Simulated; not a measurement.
## NbC (Niobocarbide, Fm-3m): relaxing the cell for a phonon run

Aim: bring NbC (Niobocarbide, Fm-3m) to small forces and stress, as phonons need.

Method: DFT PBEsol, scalar-relativistic, plane waves, PAW; PAW set soft_1.

### Step 1. The starting structure

Symmetry: Fm-3m, No. 225, cubic system. The conventional cell has a = 4.469 Å, b = 4.469 Å, c = 4.469 Å, α = 90.00°, β = 90.00°, γ = 90.00°. Nearest to Nb lie 6 C at 2.23 Å. Nearest to C lie 6 Nb at 2.23 Å. Farther neighbours are not listed.

As a file:

```cif
data_structure
_symmetry_space_group_name_H-M 'P 1'
_symmetry_Int_Tables_number 1
_cell_length_a 3.1601
_cell_length_b 3.1601
_cell_length_c 3.1601
_cell_angle_alpha 60.000
_cell_angle_beta 60.000
_cell_angle_gamma 60.000
_cell_volume 22.32
loop_
_atom_site_label
_atom_site_type_symbol
_atom_site_fract_x
_atom_site_fract_y
_atom_site_fract_z
_atom_site_occupancy
Nb1 Nb 0.00000 0.00000 0.00000 1
C2 C 0.50000 0.50000 0.50000 1
```

### Step 2. Probe on a coarse mesh

First a cheap look: the gap decides the mesh and the occupations, the pressure tells how far the cell has to move.

input.yaml reads:

```yaml
crystal:
  lattice:
    - [0.0, 2.23455, 2.23455]
    - [2.23455, 0.0, 2.23455]
    - [2.23455, 2.23455, 0.0]
  atoms:
    - { symbol: Nb, position: [0.0, 0.0, 0.0] }
    - { symbol: C, position: [0.5, 0.5, 0.5] }
kpoints:
  mp_grid: { grid: [8, 8, 8] }
hamiltonian:
  xc: pbesol
  pseudopotentials: { kind: paw, paw: { folder: soft_1 }, xc_functional: pbe }
scf:
  occupations: { method: gaussian, width: 0.1 }
output:
  forces: true
  stress: true
  eigenvalues: true
```

On the command line:

```console
dft run input.yaml --threads 4 --pin off --max-ram 10240MiB --backend cpu --events-out ev --progress --plain --runs-dir out
```

Numbers of over 12 decimals in the logs are rounded to 6 here.

The program printed:

```text
Engine: dft, x86_64-unknown-linux-gnu
Pseudopotentials: kind: paw
Pseudopotential: Nb, paw, valence charge 13, recommended cutoff 420 eV (normal), soft_1/Nb.paw
Pseudopotential: C, paw, valence charge 4, recommended cutoff 420 eV (normal), soft_1/C.paw
Functional definition: PBEsol
  exchange = pbesol_x
  correlation = pbesol_c
Crystal: 2 atoms, lattice volume = 22.315 Å³
[...]
k-point 0: bands = [... 5 lower, 17.3648, 17.3648, 17.3648, 18.4985, 18.4985, 18.4985, 19.0465, 19.0465, ... 4 higher]
  k-point 1: bands = [... 5 lower, 16.0256, 16.4253, 16.4253, 17.9636, 17.9636, 19.1278, 21.2977, 21.2977, ... 4 higher]
  k-point 2: bands = [... 5 lower, 14.0196, 14.8764, 14.8764, 18.9157, 18.9157, 19.8568, 24.0299, 24.0299, ... 4 higher]
  k-point 28: bands = [... 5 lower, 14.0552, 14.3017, 14.3017, 20.2405, 20.2405, 21.9581, 23.8995, 24.1381, ... 4 higher]
[key lines of the parts left out:]
SCF converged after 7 iterations
Free energy (F): -4743.407997 eV
Fermi energy:    18.834750 eV
P = ⅓ Tr σ = -4.0080 GPa (-40.080 kbar)
```

Run time: 7.5 s. Hardware: 4 threads of Intel Xeon Platinum 8488C (Sapphire Rapids), shared host; peak memory 0.39 GiB.

Numbers from this step:

| Quantity | Value |
| --- | --- |
| pressure | -4.008 GPa |
| volume per atom | 11.16 Å³ |
| gap on the k-mesh | 0 eV |

The coarse mesh shows no gap and a pressure of -4.0 GPa.

### Step 3. Relaxation

The cell and atoms are relaxed, since residual forces and stress would shift the frequencies.

input.yaml, as its differences from that of step 2:

```diff
@@ -9,3 +9,3 @@
 kpoints:
-  mp_grid: { grid: [8, 8, 8] }
+  mp_grid: { grid: [16, 16, 16] }
 hamiltonian:
@@ -19 +19,6 @@
   eigenvalues: true
+relax:
+  adjacent_minimum: "off"
+  f_tol: 0.005
+  max_steps: 80
+  cell: { stress_tol: 0.05 }
```

The program printed:

```text
[...]
Crystal: 2 atoms, lattice volume = 22.315 Å³
Basis set: ecut = 420 eV, 411 PW (Γ), exchange–correlation on 48×48×48 points (8 copies of the dense FFT grid, shifted against one another)
Bands: 13, of which v1, the nominal top of the filled ones, is band 9 counted from 1 (8 counted from 0)
Symmetry: 48 space group operations
[...]
k-points: 145 of 4096
[...]
SCF iter   1: F=—  HF=-4745.556440 eV  |F-HF|=—  |Δ(HF+E_count)|=         —  Δρ=1.59e-1  dr2=8.34e0  ethr=3.10e-3  ⟨swp⟩=5.0  Hψ=9147  notcnv=0
[...]
SCF iter   7: F=-4743.414818 eV  HF=-4743.414818 eV  |F-HF|=1.59e-9  |Δ(HF+E_count)|=   1.98e-8  Δρ=2.67e-6  dr2=2.02e-9  ethr=8.55e-11  ⟨swp⟩=2.0  Hψ=5617  notcnv=0
SCF 1 converged in 7 iterations: F = -4743.414818 eV  dr2 = 2.02e-9
[...]
relax step   1: F+E_penalty+E_count = -4743.41481757 eV  Δ(F+E_penalty+E_count) = +0.000e0 eV  max|allowed force component| = 4.865e-30 eV/Å  Δτ_max = 0.0000 Å  P = -4.033 GPa  Ω = 22.315 Å³  (7 SCF iters, dr2 threshold 1.00e-7 eV, accepted)
Crystal: 2 atoms, lattice volume = 21.881 Å³
[...]
iter 1 solved again at ethr=3.89e-5 eV; its pass at ethr=3.10e-3 eV (dr2=6.61e-3 eV) is discarded
[...]
SCF iter   6: F=-4743.417829 eV  HF=-4743.417829 eV  |F-HF|=1.39e-10  |Δ(HF+E_count)|=  6.58e-10  Δρ=7.80e-7  dr2=1.68e-10  ethr=1.98e-11  ⟨swp⟩=1.8  Hψ=5125  notcnv=0
SCF 2 converged in 6 iterations: F = -4743.417829 eV  dr2 = 1.68e-10
relax step   2: F+E_penalty+E_count = -4743.41782855 eV  Δ(F+E_penalty+E_count) = -3.011e-3 eV  max|allowed force component| = 2.892e-30 eV/Å  Δτ_max = 0.0000 Å  P = +2.199 GPa  Ω = 21.881 Å³  energy of the carried Pulay correction = +3.844e-4 eV  (6 SCF iters, dr2 threshold 2.00e-7 eV, accepted)
Crystal: 2 atoms, lattice volume = 22.032 Å³
[...]
SCF iter   6: F=-4743.418705 eV  HF=-4743.418705 eV  |F-HF|=1.73e-11  |Δ(HF+E_count)|=  9.64e-11  Δρ=2.79e-7  dr2=2.18e-11  ethr=2.22e-12  ⟨swp⟩=1.0  Hψ=4928  notcnv=0
SCF 3 converged in 6 iterations: F = -4743.418705 eV  dr2 = 2.18e-11
relax step   3: F+E_penalty+E_count = -4743.41870474 eV  Δ(F+E_penalty+E_count) = -8.762e-4 eV  max|allowed force component| = 3.287e-30 eV/Å  Δτ_max = 0.0000 Å  P = -0.044 GPa  Ω = 22.032 Å³  energy of the carried Pulay correction = +2.496e-4 eV  (6 SCF iters, dr2 threshold 2.00e-7 eV, accepted)
[...]
relax step   4: F+E_penalty+E_count = -4743.41846501 eV  Δ(F+E_penalty+E_count) = +2.397e-4 eV  max|allowed force component| = 4.470e-30 eV/Å  Δτ_max = 0.0000 Å  P = -0.059 GPa  Ω = 22.032 Å³  stress off target by 5.93e-2 GPa  SCF on the basis re-selected at this cell (its energy is not comparable with the rows above)  (8 SCF iters)
[...]
relax step   5: F+E_penalty+E_count = -4743.41846938 eV  Δ(F+E_penalty+E_count) = -4.370e-6 eV  max|allowed force component| = 2.925e-30 eV/Å  Δτ_max = 0.0000 Å  P = -0.001 GPa  Ω = 22.028 Å³  energy of the carried Pulay correction = +3.617e-6 eV  (7 SCF iters, dr2 threshold 8.78e-9 eV, accepted)
[...]
SCF iter   1: F=—  HF=-4743.418461 eV  |F-HF|=—  |Δ(HF+E_count)|=         —  Δρ=1.49e-6  dr2=1.85e-10  ethr=2.61e-8  ⟨swp⟩=3.2  Hψ=15104  notcnv=0
eigensolver tolerance schedule: the retry pair's looser diagonalisation over-reported the residual by 23955.28 of it (diagonalisation noise at 0.25 of the residual, at the tolerance the schedule requests for it); recorded, not acted on — ethr = c·dr2/N_el stays at c = 1.0e-1
[...]
SCF iter   2: F=—  HF=-4743.418460 eV  |F-HF|=—  |Δ(HF+E_count)|=   1.45e-6  Δρ=7.19e-7  dr2=3.38e-11  ethr=1.09e-12  ⟨swp⟩=2.9  Hψ=3841  notcnv=0
[...]
SCF iter   7: F=-4743.418460 eV  HF=-4743.418460 eV  |F-HF|=1.82e-12  |Δ(HF+E_count)|=    0.00e0  Δρ=9.43e-10  dr2=2.46e-16  ethr=1.00e-12  ⟨swp⟩=1.9  Hψ=4733  notcnv=0
SCF 6 converged in 7 iterations: F = -4743.418460 eV  dr2 = 2.46e-16
relax step   6: F+E_penalty+E_count = -4743.41845952 eV  Δ(F+E_penalty+E_count) = +9.856e-6 eV  max|allowed force component| = 3.353e-30 eV/Å  Δτ_max = 0.0000 Å  P = -0.001 GPa  Ω = 22.028 Å³  stress off target by 7.86e-4 GPa  SCF on the basis re-selected at this cell (its energy is not comparable with the rows above)  (7 SCF iters)
[...]
SCF converged after 7 iterations
Free energy (F): -4743.418460 eV
[...]
Internal energy: -4743.414888 eV  (E = F + TS)
E sigma→0 (E₀):  -4743.416674 eV
Entropy (-TS):   -0.003572 eV (-1.786 meV/atom)
Fermi energy:    18.948956 eV
[...]
--- Stress (GPa, compression-positive) ---
       -0.000786      -0.000000      -0.000000
       -0.000000      -0.000786      -0.000000
       -0.000000      -0.000000      -0.000786
  P = ⅓ Tr σ = -0.0008 GPa (-0.008 kbar)
--- Band table (eV; the first three rows and the last of 145) ---
  k-point 0: bands = [... 5 lower, 17.6153, 17.6153, 17.6153, 18.7608, 18.7608, 18.7608, 19.3318, 19.3318]
  k-point 1: bands = [... 5 lower, 17.1538, 17.4543, 17.4543, 18.1571, 18.1571, 19.0257, 20.2970, 20.2970]
  k-point 2: bands = [... 5 lower, 16.2632, 16.6659, 16.6659, 18.2244, 18.2244, 19.4035, 21.6083, 21.6083]
  k-point 144: bands = [... 5 lower, 14.2751, 14.5423, 14.5423, 20.5386, 20.5386, 22.3022, 24.2738, 24.5410]
--- Relaxed structure (4 steps of the walk, 4 accepted, 2 SCFs on fresh bases) ---
  F+E_penalty+E_count = -4743.41845952 eV   max|allowed force component| = 3.353e-30 eV/Å   (the final SCF, on the basis selected at the relaxed cell)
  cell:  # Å, volume = 22.0283 Å³
    - [0, 2.224933, 2.224933]
    - [2.224933, 0, 2.224933]
    - [2.224933, 2.224933, 0]
  atoms:
    - { symbol: Nb, position: [0, 0, 0] }
    - { symbol: C, position: [0.5, 0.5, 0.5] }
```

The job ended after 5.3 s (4 threads; peak memory 0.45 GiB).

Relaxation path:

```tsv
step	energy less that of the first step (eV)	largest force component (eV/Å)	pressure (GPa)	volume (Å³)
1	0.0000	0.0000	-4.03	22.32
2	-0.0030	0.0000	2.20	21.88
3	-0.0039	0.0000	-0.04	22.03
4*	-0.0036	0.0000	-0.06	22.03
5	-0.0037	0.0000	0.00	22.03
6*	-0.0036	0.0000	0.00	22.03
```

Relaxation steps marked * repeat the geometry before them on a plane-wave basis chosen anew for their cell, so energy and pressure can jump there.

Forces are held to the 48 operations that the run works with; a distortion that breaks them can't arise in this run.

```tsv
conventional cell, symmetrised	before	after	change
a (Å)	4.469	4.450	-0.4 %
b (Å)	4.469	4.450	-0.4 %
c (Å)	4.469	4.450	-0.4 %
volume (Å³/atom)	11.16	11.01	-1.3 %
```

The relaxed structure:

```xyz
2
Lattice="0.0000 2.2249 2.2249 2.2249 0.0000 2.2249 2.2249 2.2249 0.0000" Properties=species:S:1:pos:R:3 pbc="T T T"
Nb    0.0000    0.0000    0.0000
C     2.2249    2.2249    2.2249
```

This step gave:

| Quantity | Value |
| --- | --- |
| pressure | -7.86e-4 GPa |
| volume per atom | 11.01 Å³ |

In this step the volume went from 11.16 to 11.01 Å³/atom.

### Step 4. Relaxing to small forces for the phonons

Phonons need a cell at rest on their own settings, so the relaxation is repeated with tight tolerances on forces and stress on the k mesh and occupations of the first response run.

input.yaml, the sections that differ from step 3:

```yaml
crystal:
  lattice:
    - [0.0, 2.2249334338, 2.2249334338]
    - [2.2249334338, 0.0, 2.2249334338]
    - [2.2249334338, 2.2249334338, 0.0]
  atoms:
    - { symbol: Nb, position: [0.0, 0.0, 0.0] }
    - { symbol: C, position: [0.5, 0.5, 0.5] }
scf:
  occupations: { method: methfessel_paxton, width: 0.2 }
relax:
  adjacent_minimum: "off"
  f_tol: 0.001
  max_steps: 60
  cell: { stress_tol: 0.01 }
# kpoints, hamiltonian, output: as in step 3
```

The program printed:

```text
[...]
Crystal: 2 atoms, lattice volume = 22.028 Å³
Basis set: ecut = 420 eV, 411 PW (Γ), exchange–correlation on 48×48×48 points (8 copies of the dense FFT grid, shifted against one another)
Bands: 13, of which v1, the nominal top of the filled ones, is band 9 counted from 1 (8 counted from 0)
[... 1 set-up line as in the run before ...]
[...]
k-points: 145 of 4096
[...]
k-point 144: bands = [... 5 lower, 14.2763, 14.5435, 14.5435, 20.5402, 20.5402, 22.3040, 24.2757, 24.5431, ... 4 higher]
--- Relaxed structure (2 steps of the walk, 2 accepted, 1 SCFs on fresh bases) ---
[...]
cell:  # Å, volume = 22.0268 Å³
    - [0, 2.224882, 2.224882]
    - [2.224882, 0, 2.224882]
    - [2.224882, 2.224882, 0]
  atoms:
    - { symbol: Nb, position: [0, 0, 0] }
    - { symbol: C, position: [0.5, 0.5, 0.5] }
[key lines of the parts left out:]
SCF converged after 4 iterations
Free energy (F): -4743.416643 eV
Fermi energy:    18.956881 eV
P = ⅓ Tr σ = 0.0072 GPa (0.072 kbar)
```

It took 4.1 s on 4 threads; peak memory 0.47 GiB; 13 s of CPU time.

Little changed from the start: no atom moved by 0.005 Å and no cell edge by 0.1 %.

Numbers from this step:

| Property | Result |
| --- | --- |
| pressure | 0.007226 GPa |

The forces vanish by symmetry and the pressure is 0.007 GPa, within the tolerances set. The cell now holds 11.01 Å³/atom.

### Step 5. Outcome

| Item | Value |
| --- | --- |
| space group after relaxation (within 0.01 Å) | Fm-3m |
| lattice constant a | 4.450 Å |
| lattice constant b | 4.450 Å |
| lattice constant c | 4.450 Å |
| volume per atom | 11.0 Å³ |

The forces vanish by symmetry and the pressure is 0.007 GPa, within the tolerances set. The cell now holds 11.01 Å³/atom. The relaxation keeps the symmetry of its start, so it says nothing on stability against lower symmetry. The runs are without spin polarisation, although the cell has an odd electron count. The PAW files were made for PBE and serve the other functionals too.

[Logs are printed without paths, hosts, clocks, repeated set-up lines and the standing remarks that a program may print on its own settings, such as how far it seeks lower states.]

[Hosts, paths, dates, database ids (printed as entryN), source tags and the programs' standing remarks are cut or masked in the printed files.]
